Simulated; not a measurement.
## PbS (Galena, Fm-3m): heat capacity C_V against temperature, fitted and tested on a withheld row

The database entry behind the starting cell differs from later determinations by our own check (about 0.1 % short), so it need not match the best structure at ambient conditions.

System: PbS (Galena, Fm-3m), 1 Pb and 1 S in the cell. Cell as run: a = 4.134, b = 4.134, c = 4.134 Å, angles 60.0, 60.0, 60.0°, 2 atoms. From the study “Lattice dynamics of PbS (Galena, Fm-3m)”.

Method: DFT LDA, scalar-relativistic, plane waves, PAW; PAW set soft_1. Settings shared by all rows: cutoff 420 eV, 12×12×12 k-mesh, 4×4×4 q-mesh, Gaussian occupations, smearing width 0.01 eV, PAW set soft 1. The program's warnings: eigensolver not converged. Without the field, the optical modes at Γ form one degenerate level at 62 cm⁻¹. Spin-orbit coupling is left out, which can matter for the heavy elements here. A phonon run warned that its eigensolver left some bands unconverged in a pass. These are harmonic frequencies at zero temperature: anharmonic shifts, linewidths and thermal expansion are left out.

Harmonic thermodynamic functions per atom, from the density of states. Interpolated from a 4×4×4 q mesh.

Results; the value marked ? is withheld:

| temperature (K) | heat capacity C_V (J/mol-atom/K) |
| --- | --- |
| 0 | 0.00 |
| 50 | 12.14 |
| 100 | 19.22 |
| 200 | 23.16 |
| 300 | 24.11 |
| 400 | 24.47 |
| 500 | 24.64 |
| 600 | 24.73 |
| 700 | 24.78 |
| 800 | 24.82 |
| 900 | 24.85 |
| 1000 | ? |

Q: Fit the rows given and predict the heat capacity C_V at temperature = 1000 K.

**Law.** At high temperature the harmonic heat capacity approaches 3R as C_V = 3R (1 − Θ²/20T² + b/T⁴), a parabola in 1/T², with Θ the second-moment Debye temperature. Only rows above 0.85 × 3R are used. In symbols, C_V = c0 + c1 w + c2 w², w = 10⁴/T², with heat capacity C_V in J/mol-atom/K.

**Fit.** Least squares on 8 rows gives c0 = 24.9423, c1 = -7.7429 and c2 = 2.4503.

| temperature (K) | w | computed | fit | computed − fit |
| --- | --- | --- | --- | --- |
| 200 | 0.25 | 23.16 | 23.160 | 0.000 |
| 300 | 0.11111 | 24.11 | 24.112 | -0.002 |
| 400 | 0.0625 | 24.47 | 24.468 | 0.002 |
| 500 | 0.04 | 24.64 | 24.637 | 0.003 |
| 600 | 0.027778 | 24.73 | 24.729 | 0.001 |
| 700 | 0.020408 | 24.78 | 24.785 | -0.005 |
| 800 | 0.015625 | 24.82 | 24.822 | -0.002 |
| 900 | 0.012346 | 24.85 | 24.847 | 0.003 |

The intercept, 24.94, stands against 3R = 24.94 J/(mol K). From the linear term, Θ = √(−20 × 10⁴ c1 / c0) = 249 K.

**Prediction.** At temperature = 1000 K, w = 0.01, so the law predicts 24.865 J/mol-atom/K. The computed value is 24.86 J/mol-atom/K, within one unit of its last digit of the prediction. The row lies beyond the fitted rows, so this is an extrapolation. The miss is of the size of the rounding of the printed values.

The run (DFPT phonons, LDA, PbS, 2 atoms, k-mesh 12×12×12, cutoff 420 eV, q-mesh 4×4×4) took 3.1 min on 4 threads of Intel Xeon Platinum 8488C (Sapphire Rapids), shared host.

[Hosts, paths, dates, database ids (printed as entryN), source tags and the programs' standing remarks are cut or masked in the printed files.]
